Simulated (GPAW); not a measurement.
# AlP: what the settings do to the optical spectrum

How far do the settings move the optical read-outs of AlP? The cell comes from an older database entry, whose edges can differ from later determinations, mostly by under a per cent.

Method: DFT, LDA, plane-wave PAW (GPAW data sets), scalar-relativistic, RPA, optical limit, in GPAW 26.7.0.

The database entry behind the starting cell differs from later determinations by our own check (0.1 to 0.3 % short, probably kX units), so it need not match the best structure at ambient conditions.

## (1) The starting structure

It takes space group F-43m (No. 216, cubic). Conventional cell: a = 5.451 Å, b = 5.451 Å, c = 5.451 Å, α = 90.00°, β = 90.00°, γ = 90.00°. Nearest to P lie 4 Al at 2.36 Å. Nearest to Al lie 4 P at 2.36 Å. Farther neighbours are not listed.

Structure file:

```
P Al
1.0
     0.00000    2.72550    2.72550
     2.72550    0.00000    2.72550
     2.72550    2.72550    0.00000
P Al
1 1
Direct
  0.75000 0.75000 0.75000
  0.00000 0.00000 0.00000
```

## (2) Ground state

The self-consistent density comes first; it also tells whether there is a gap, which decides the occupations and the need for a Drude term.

This step: DFT, LDA, plane-wave PAW (GPAW data sets), scalar-relativistic, ground state (GPAW 26.7.0).

File gs.py:

```python
from ase import Atoms
from ase.dft.bandgap import bandgap
from gpaw import GPAW, PW, FermiDirac

atoms = Atoms(['P', 'Al'],
              cell=[[0.000000000000, 2.725500000000, 2.725500000000],
                    [2.725500000000, 0.000000000000, 2.725500000000],
                    [2.725500000000, 2.725500000000, 0.000000000000]],
              scaled_positions=[[0.750000000000, 0.750000000000, 0.750000000000],
                                [0.000000000000, 0.000000000000, 0.000000000000]],
              pbc=[True, True, True])
atoms.calc = GPAW(mode=PW(450), xc='LDA', kpts={'size': (7, 7, 7), 'gamma': True},
                  occupations=FermiDirac(0.05), maxiter=150, txt='gs.txt')
print('energy (eV)', atoms.get_potential_energy())
print('Fermi level (eV)', atoms.calc.get_fermi_level())
print('valence electrons', atoms.calc.get_number_of_electrons())
print('gap (eV)', bandgap(atoms.calc, output=None)[0])
print('direct gap (eV)', bandgap(atoms.calc, direct=True, output=None)[0])
atoms.calc.write('gs.gpw')
```

Launch:

```sh
$ OMP_NUM_THREADS=1 python gs.py
```

Numbers of over 12 decimals in the logs are rounded to 6 here.

The log of the run:

```text
__  _  _
 | _ |_)|_||  |
 |__||  | ||/\| - 26.7.0

Versions:
  Python: 3.12.14
  ASE:    3.29.0
  Numpy:  2.5.5
  Scipy:  1.18.1
  Libxc:  7.0.0

Input parameters:
  mode=PW(ecut=450.000000),
  kpts=MonkhorstPack(size=(7, 7, 7), gamma=True),
  maxiter=150,
  occupations=Occupations(name='fermi-dirac', width=0.05, fixmagmom=False),
  xc=XC(name='LDA')

Diagonalizing LCAO Hamiltonian
Converting LCAO to pw mode

[...]
|          6 |         8.601 |     0.000 |
|          7 |         8.601 |     0.000 |

Gap: 1.566 eV
Transition (v -> c):
  (s=0, k=0, n=3, [0.00, 0.00, 0.00]) -> (s=0, k=16, n=4, [0.43, 0.43, 0.00])
Direct/indirect transitions are different
Direct gap: 3.155 eV
Transition at: (s=0, k=0, n=3, [0.00, 0.00, 0.00])

--- standard output ---
energy (eV) -11.386493
Fermi level (eV) 4.891255
valence electrons 8.0
gap (eV) 1.565658
direct gap (eV) 3.155041
[key lines of the parts left out:]
Converged in 8 steps
Free energy:     -11.386493
dipole moment: (-6.440990, -6.440990, -6.440990)  # |e|*Ang
```

Elapsed: 3.7 s, on 1 thread of Arm Neoverse V1, shared host; peak memory 0.12 GiB.

Read-outs, printed or worked out from the files:

| Item | Value |
| --- | --- |
| energy | -11.39 eV |
| Fermi energy | 4.891 eV |
| gap on the k-mesh | 1.566 eV |
| direct gap on the mesh | 3.155 eV |
| electrons | 8 |

There is a gap, 1.57 eV on this mesh (points off the mesh can give less), so no carriers' term is needed.

## (3) Bands for the response

The response needs many more empty bands than the density does.

This step: DFT, LDA, plane-wave PAW (GPAW data sets), scalar-relativistic, bands at fixed density (GPAW 26.7.0).

File nscf.py:

```python
from ase.dft.bandgap import bandgap
from gpaw import GPAW, FermiDirac

calc = GPAW('gs.gpw').fixed_density(kpts={'size': (16, 16, 16), 'gamma': True}, nbands=32, convergence={'bands': 26},
                                    occupations=FermiDirac(0.001), txt='nscf.txt')
print('gap (eV)', bandgap(calc, output=None)[0])
print('direct gap (eV)', bandgap(calc, direct=True, output=None)[0])
print('top band over the Fermi level (eV)', min(calc.get_eigenvalues(kpt=k)[25] for k in range(len(calc.get_ibz_k_points()))) - calc.get_fermi_level())
calc.write('full.gpw', mode='all')
```

Launch:

```sh
$ OMP_NUM_THREADS=1 python nscf.py
```

The log of the run:

```text
Diagonalizing LCAO Hamiltonian
Converting LCAO to pw mode
convergence criteria:
- Maximum integral of absolute [eigenst]ate change: 4e-08 eV^2 / valence electron
maximum number of iterations: 150

SCF iterations
|iter     |      energy | eigst |  dens |
|iter:   1||             | +3.43 |       |
|iter:   2||             | +1.68 |       |
|iter:   3||             | -0.48 |       |
[...]
|iter:   7||             | -6.26 |       |
|iter:   8||             | -7.22 |       |
|iter:   9||             | -7.80c|       |
SCF steps: 9
  __  _  _
 | _ |_)|_||  |
 |__||  | ||/\| - 26.7.0

Versions:
  Python: 3.12.14
  ASE:    3.29.0
  Numpy:  2.5.5
  Scipy:  1.18.1
  Libxc:  7.0.0

Input parameters:
  mode=PW(ecut=450.000000),
  convergence={'bands': 26},
  gpts=array([20, 20, 20]),
  kpts=MonkhorstPack(size=(16, 16, 16), gamma=True),
  maxiter=150,
  nbands=32,
  occupations=Occupations(name='fermi-dirac', width=0.001, fixmagmom=False),
  parallel={},
  xc=XC(name='LDA')

--- standard output ---
gap (eV) 1.435707
direct gap (eV) 3.155041
top band over the Fermi level (eV) 28.230772
```

Wall time 57 s (1 thread); peak memory 0.22 GiB.

This step gave:

| Quantity | Value |
| --- | --- |
| gap on the k-mesh | 1.436 eV |

## (4) Dielectric function, RPA

Transitions between filled and empty bands, summed over the zone, give the optical response, so mesh, band count and broadening shape it.

The induced potential is part of this response.

This step: DFT, LDA, plane-wave PAW (GPAW data sets), scalar-relativistic, RPA, optical limit (GPAW 26.7.0).

File df.py:

```python
from gpaw.response.df import DielectricFunction

df = DielectricFunction('full.gpw', frequencies={'type': 'nonlinear', 'domega0': 0.03, 'omega2': 8},
                        ecut=50,
                        eta=0.15,
                        nbands=26,
                        txt='df.txt')
for direction in ['x']:
    df.get_dielectric_function(xc='RPA', direction=direction, filename=f'df_{direction}.csv')
```

Launch:

```sh
$ OMP_NUM_THREADS=1 python df.py
```

The log of the run:

```text
Using integrator: PointIntegrator
NonLinearFrequencyDescriptor(from 0.000 to 45.181 eV, 452 points)
Nonperiodic BCs:  [False False False]
Using integrator: PointIntegrator
NonLinearFrequencyDescriptor(from 0.000 to 45.181 eV, 452 points)
Nonperiodic BCs:  [False False False]

Calculating chi0 body with:
    Ground state adapter containing:
    Number of spins: 1
    Number of kpoints: 4096
    Number of irreducible kpoints: 145
    Number of completely occupied states: 4
    Number of partially occupied states: 4

    Linear response parametrization:
    q_c: [0.0, 0.0, 0.0]
[...]
Calculating chi0 optical extensions with:
    Ground state adapter containing:
    Number of spins: 1
    Number of kpoints: 4096
    Number of irreducible kpoints: 145
    Number of completely occupied states: 4
    Number of partially occupied states: 4

    Linear response parametrization:
    Number of frequency points: 452
    Planewave cutoff: 50.0
    Number of bands: 26
    Number of planewaves: 27
    Broadening (eta): 0.15
Integrating chi0 head and wings.

Symmetries of q_c:
    Direct symmetries (Uq -> q): 24
    Indirect symmetries (TUq -> q): 24
In total 48 allowed symmetries.

145 groups of equivalent kpoints. 96.4599609375% reduction.

Integral kind: spectral function wings
```

The job ended after 7.4 s (1 thread; peak memory 0.22 GiB).

Read-outs, printed or worked out from the files:

* electronic dielectric constant ε∞, mean over x, y and z (by symmetry where fewer were run): 7.973
* main peak of Im epsilon, first axis: 4.362 eV
* centre of weight of the strongest loss peak in the window: 16.61 eV

Values under the direct gap are tails of Lorentzian lines. The Im ε, E ∥ x by photon energy; read off at these points:

photon energy (eV), Im ε, E ∥ x and a bar:
```
     0.00        0.0 
     0.50        0.0 
     1.00        0.1 
     1.50        0.2 
     2.00        0.3 
     2.50        0.5 #
     3.00        1.2 ##
     3.50        5.4 #######
     4.00       15.0 ####################
     4.38       23.1 ##############################
     4.50       21.8 ############################
     5.00       12.7 #################
     5.50       12.0 ################
     6.00        9.6 #############
     6.50        5.9 ########
     7.00        4.7 ######
     7.50        4.1 #####
     8.00        3.4 ####
     8.50        2.6 ###
     9.00        2.3 ###
     9.50        2.0 ###
    10.00        1.6 ##
    10.50        1.3 ##
    11.00        1.1 #
    11.50        0.9 #
    12.00        0.7 #
    12.50        0.6 #
    13.00        0.6 #
    13.50        0.4 #
    14.00        0.4 #
    14.50        0.4 
    15.00        0.3 
    15.50        0.3 
    16.00        0.3 
    16.50        0.3 
    17.00        0.3 
    17.50        0.2 
    18.00        0.2 
    18.50        0.2 
    19.00        0.2 
    19.50        0.2
```

The Im ε, E ∥ x has its highest peak at 4.38 eV. 

## (5) Tetrahedron sum

Another way to do the sum over the zone.

df.py: that of step 4 with these lines changed.

```diff
@@ -6,2 +6,3 @@
                         nbands=26,
+                        integrationmode='tetrahedron integration',
                         txt='df.txt')
```

Launch:

```sh
$ OMP_NUM_THREADS=1 python df.py
```

The log of the run:

```text
Using integrator: TetrahedronIntegrator
NonLinearFrequencyDescriptor(from 0.000 to 45.181 eV, 452 points)
Nonperiodic BCs:  [False False False]
Using integrator: TetrahedronIntegrator
NonLinearFrequencyDescriptor(from 0.000 to 45.181 eV, 452 points)
Nonperiodic BCs:  [False False False]

Calculating chi0 body with:
    Ground state adapter containing:
    Number of spins: 1
    Number of kpoints: 4096
    Number of irreducible kpoints: 145
    Number of completely occupied states: 4
    Number of partially occupied states: 4

    Linear response parametrization:
[...]
Calculating chi0 optical extensions with:
    Ground state adapter containing:
    Number of spins: 1
    Number of kpoints: 4096
    Number of irreducible kpoints: 145
    Number of completely occupied states: 4
    Number of partially occupied states: 4

    Linear response parametrization:
    Number of frequency points: 452
    Planewave cutoff: 50.0
    Number of bands: 26
    Number of planewaves: 27
    Broadening (eta): 0.15
Integrating chi0 head and wings.

Symmetries of q_c:
    Direct symmetries (Uq -> q): 24
    Indirect symmetries (TUq -> q): 24
In total 48 allowed symmetries.

145 groups of equivalent kpoints. 96.4599609375% reduction.
```

The job ended after 11 s (1 thread; peak memory 0.22 GiB).

This step gave:

* electronic dielectric constant ε∞, mean over x, y and z (by symmetry where fewer were run): 7.908
* main peak of Im epsilon, first axis: 4.476 eV

The tetrahedron sum gives smoother curves; where it departs from the point sum, at least one of the two isn't converged on this mesh.

The runs together. Table of Im ε by photon energy; read off at these points:

| photon energy (eV) | base run | tetrahedron sum |
| --- | --- | --- |
| 0.00 | 0 | 0 |
| 0.50 | 0.0463 | 0.0444 |
| 1.00 | 0.100 | 0.0959 |
| 1.50 | 0.173 | 0.165 |
| 2.00 | 0.289 | 0.272 |
| 2.50 | 0.515 | 0.472 |
| 3.00 | 1.17 | 0.985 |
| 3.50 | 5.39 | 3.91 |
| 4.00 | 15.0 | 14.7 |
| 4.38 | 23.1 | 22.8 |
| 4.50 | 21.8 | 23.6 |
| 5.00 | 12.7 | 14.0 |
| 5.50 | 12.0 | 11.7 |
| 6.00 | 9.64 | 8.92 |
| 6.50 | 5.87 | 6.60 |
| 7.00 | 4.72 | 5.01 |
| 7.50 | 4.05 | 3.90 |
| 8.00 | 3.40 | 3.26 |
| 8.50 | 2.58 | 2.72 |
| 9.00 | 2.33 | 2.36 |
| 9.50 | 1.96 | 1.94 |
| 10.00 | 1.60 | 1.63 |
| 10.50 | 1.31 | 1.39 |
| 11.00 | 1.13 | 1.14 |
| 11.50 | 0.871 | 0.859 |
| 12.00 | 0.707 | 0.748 |
| 12.50 | 0.624 | 0.652 |
| 13.00 | 0.574 | 0.550 |
| 13.50 | 0.415 | 0.465 |
| 14.00 | 0.388 | 0.389 |
| 14.50 | 0.368 | 0.352 |
| 15.00 | 0.336 | 0.339 |
| 15.50 | 0.314 | 0.334 |
| 16.00 | 0.303 | 0.313 |
| 16.50 | 0.324 | 0.326 |
| 17.00 | 0.296 | 0.303 |
| 17.50 | 0.248 | 0.252 |
| 18.00 | 0.242 | 0.228 |
| 18.50 | 0.228 | 0.224 |
| 19.00 | 0.170 | 0.184 |
| 19.50 | 0.166 | 0.163 |

ε∞ goes from 7.97 to 7.91 and the main peak goes from 4.36 to 4.48 eV, at about the same cost with the bands' step included (this step alone took 11 s, against 7.4 s).

## (6) Local-field cutoff, 15 eV

The size of the dielectric matrix is changed.

File df.py:

```python
from gpaw.response.df import DielectricFunction

df = DielectricFunction('full.gpw', frequencies={'type': 'nonlinear', 'domega0': 0.03, 'omega2': 8},
                        ecut=15,
                        eta=0.15,
                        nbands=26,
                        txt='df.txt')
for direction in ['x']:
    df.get_dielectric_function(xc='RPA', direction=direction, filename=f'df_{direction}.csv')
```

Launch:

```sh
$ OMP_NUM_THREADS=1 python df.py
```

The log of the run:

```text
Using integrator: PointIntegrator
NonLinearFrequencyDescriptor(from 0.000 to 45.181 eV, 452 points)
Nonperiodic BCs:  [False False False]
Using integrator: PointIntegrator
NonLinearFrequencyDescriptor(from 0.000 to 45.181 eV, 452 points)
Nonperiodic BCs:  [False False False]

Calculating chi0 body with:
    Ground state adapter containing:
    Number of spins: 1
    Number of kpoints: 4096
    Number of irreducible kpoints: 145
    Number of completely occupied states: 4
    Number of partially occupied states: 4

    Linear response parametrization:
    q_c: [0.0, 0.0, 0.0]
[...]
Calculating chi0 optical extensions with:
    Ground state adapter containing:
    Number of spins: 1
    Number of kpoints: 4096
    Number of irreducible kpoints: 145
    Number of completely occupied states: 4
    Number of partially occupied states: 4

    Linear response parametrization:
    Number of frequency points: 452
    Planewave cutoff: 15.0
    Number of bands: 26
    Number of planewaves: 1
    Broadening (eta): 0.15
Integrating chi0 head and wings.

Symmetries of q_c:
    Direct symmetries (Uq -> q): 24
    Indirect symmetries (TUq -> q): 24
In total 48 allowed symmetries.

145 groups of equivalent kpoints. 96.4599609375% reduction.

Integral kind: spectral function wings
```

Run time: 7 s. Hardware: 1 thread; peak memory 0.2 GiB.

Read-outs, printed or worked out from the files:

| Quantity | Value |
| --- | --- |
| electronic dielectric constant ε∞, mean over x, y and z (by symmetry where fewer were run) | 9.030 |
| main peak of Im epsilon, first axis | 4.338 eV |
| centre of weight of the strongest loss peak in the window | 16.94 eV |

The local-field cutoff is low, so local fields may not be converged.

The runs together. Im ε against photon energy; read off at these points:

| photon energy (eV) | base run | local-field cutoff, 15 eV |
| --- | --- | --- |
| 0.00 | 0 | 0 |
| 0.50 | 0.0463 | 0.0553 |
| 1.00 | 0.100 | 0.120 |
| 1.50 | 0.173 | 0.207 |
| 2.00 | 0.289 | 0.346 |
| 2.50 | 0.515 | 0.616 |
| 3.00 | 1.17 | 1.39 |
| 3.50 | 5.39 | 6.29 |
| 4.00 | 15.0 | 18.7 |
| 4.33 | 23.0 | 29.1 |
| 4.38 | 23.1 | 28.9 |
| 4.50 | 21.8 | 26.6 |
| 5.00 | 12.7 | 14.4 |
| 5.50 | 12.0 | 14.8 |
| 6.00 | 9.64 | 10.7 |
| 6.50 | 5.87 | 6.40 |
| 7.00 | 4.72 | 4.90 |
| 7.50 | 4.05 | 4.01 |
| 8.00 | 3.40 | 3.42 |
| 8.50 | 2.58 | 2.35 |
| 9.00 | 2.33 | 2.10 |
| 9.50 | 1.96 | 1.64 |
| 10.00 | 1.60 | 1.30 |
| 10.50 | 1.31 | 0.976 |
| 11.00 | 1.13 | 0.802 |
| 11.50 | 0.871 | 0.602 |
| 12.00 | 0.707 | 0.532 |
| 12.50 | 0.624 | 0.490 |
| 13.00 | 0.574 | 0.389 |
| 13.50 | 0.415 | 0.297 |
| 14.00 | 0.388 | 0.318 |
| 14.50 | 0.368 | 0.281 |
| 15.00 | 0.336 | 0.268 |
| 15.50 | 0.314 | 0.239 |
| 16.00 | 0.303 | 0.212 |
| 16.50 | 0.324 | 0.201 |
| 17.00 | 0.296 | 0.151 |
| 17.50 | 0.248 | 0.135 |
| 18.00 | 0.242 | 0.131 |
| 18.50 | 0.228 | 0.102 |
| 19.00 | 0.170 | 0.0824 |
| 19.50 | 0.166 | 0.0835 |

ε∞ goes from 7.97 to 9.03, the main peak goes from 4.36 to 4.34 eV and the centre of weight of the strongest loss peak goes from 16.6 to 16.9 eV, at about the same cost with the bands' step included (this step alone took 7 s, against 7.4 s).

## (7) Broadening, 0.3 eV

Only the lines' width or shape changes, not the transitions.

df.py: that of step 6 with these lines changed.

```diff
@@ -3,4 +3,4 @@
 df = DielectricFunction('full.gpw', frequencies={'type': 'nonlinear', 'domega0': 0.03, 'omega2': 8},
-                        ecut=15,
-                        eta=0.15,
+                        ecut=50,
+                        eta=0.3,
                         nbands=26,
```

Launch:

```sh
$ OMP_NUM_THREADS=1 python df.py
```

The log of the run:

```text
Using integrator: PointIntegrator
NonLinearFrequencyDescriptor(from 0.000 to 45.181 eV, 452 points)
Nonperiodic BCs:  [False False False]
Using integrator: PointIntegrator
NonLinearFrequencyDescriptor(from 0.000 to 45.181 eV, 452 points)
Nonperiodic BCs:  [False False False]

Calculating chi0 body with:
    Ground state adapter containing:
    Number of spins: 1
    Number of kpoints: 4096
    Number of irreducible kpoints: 145
    Number of completely occupied states: 4
    Number of partially occupied states: 4

    Linear response parametrization:
    q_c: [0.0, 0.0, 0.0]
[...]
Calculating chi0 optical extensions with:
    Ground state adapter containing:
    Number of spins: 1
    Number of kpoints: 4096
    Number of irreducible kpoints: 145
    Number of completely occupied states: 4
    Number of partially occupied states: 4

    Linear response parametrization:
    Number of frequency points: 452
    Planewave cutoff: 50.0
    Number of bands: 26
    Number of planewaves: 27
    Broadening (eta): 0.3
Integrating chi0 head and wings.

Symmetries of q_c:
    Direct symmetries (Uq -> q): 24
    Indirect symmetries (TUq -> q): 24
In total 48 allowed symmetries.

145 groups of equivalent kpoints. 96.4599609375% reduction.

Integral kind: spectral function wings
```

Wall time 7.5 s (1 thread); peak memory 0.22 GiB.

Read-outs, printed or worked out from the files:

* electronic dielectric constant ε∞, mean over x, y and z (by symmetry where fewer were run): 7.953
* main peak of Im epsilon, first axis: 4.420 eV
* centre of weight of the strongest loss peak in the window: 16.62 eV

The runs together. Im ε against photon energy; read off at these points:

| photon energy (eV) | base run | broadening, 0.3 eV |
| --- | --- | --- |
| 0.0 | 0 | 0 |
| 1.0 | 0.100 | 0.199 |
| 2.0 | 0.289 | 0.570 |
| 3.0 | 1.17 | 2.12 |
| 4.0 | 15.0 | 13.8 |
| 4.4 | 22.9 | 18.5 |
| 5.0 | 12.7 | 13.1 |
| 6.0 | 9.64 | 8.77 |
| 7.0 | 4.72 | 4.90 |
| 8.0 | 3.40 | 3.33 |
| 9.0 | 2.33 | 2.33 |
| 10.0 | 1.60 | 1.66 |
| 11.0 | 1.13 | 1.17 |
| 12.0 | 0.707 | 0.769 |
| 13.0 | 0.574 | 0.603 |
| 14.0 | 0.388 | 0.428 |
| 15.0 | 0.336 | 0.362 |
| 16.0 | 0.303 | 0.325 |
| 17.0 | 0.296 | 0.302 |
| 18.0 | 0.242 | 0.250 |
| 19.0 | 0.170 | 0.188 |

ε∞ goes from 7.97 to 7.95, the main peak goes from 4.36 to 4.42 eV and the centre of weight of the strongest loss peak stays at 16.6 eV, at about the same cost with the bands' step included (this step alone took 7.5 s, against 7.4 s).

[end of part 1 of 2]

[Machine, clock and banner lines and Python warnings are left out of the logs.]

[Logs are printed without paths, hosts, clocks, repeated set-up lines and the standing remarks that a program may print on its own settings, such as how far it seeks lower states.]

[Hosts, paths, dates, database ids (printed as entryN), source tags and the programs' standing remarks are cut or masked in the printed files.]
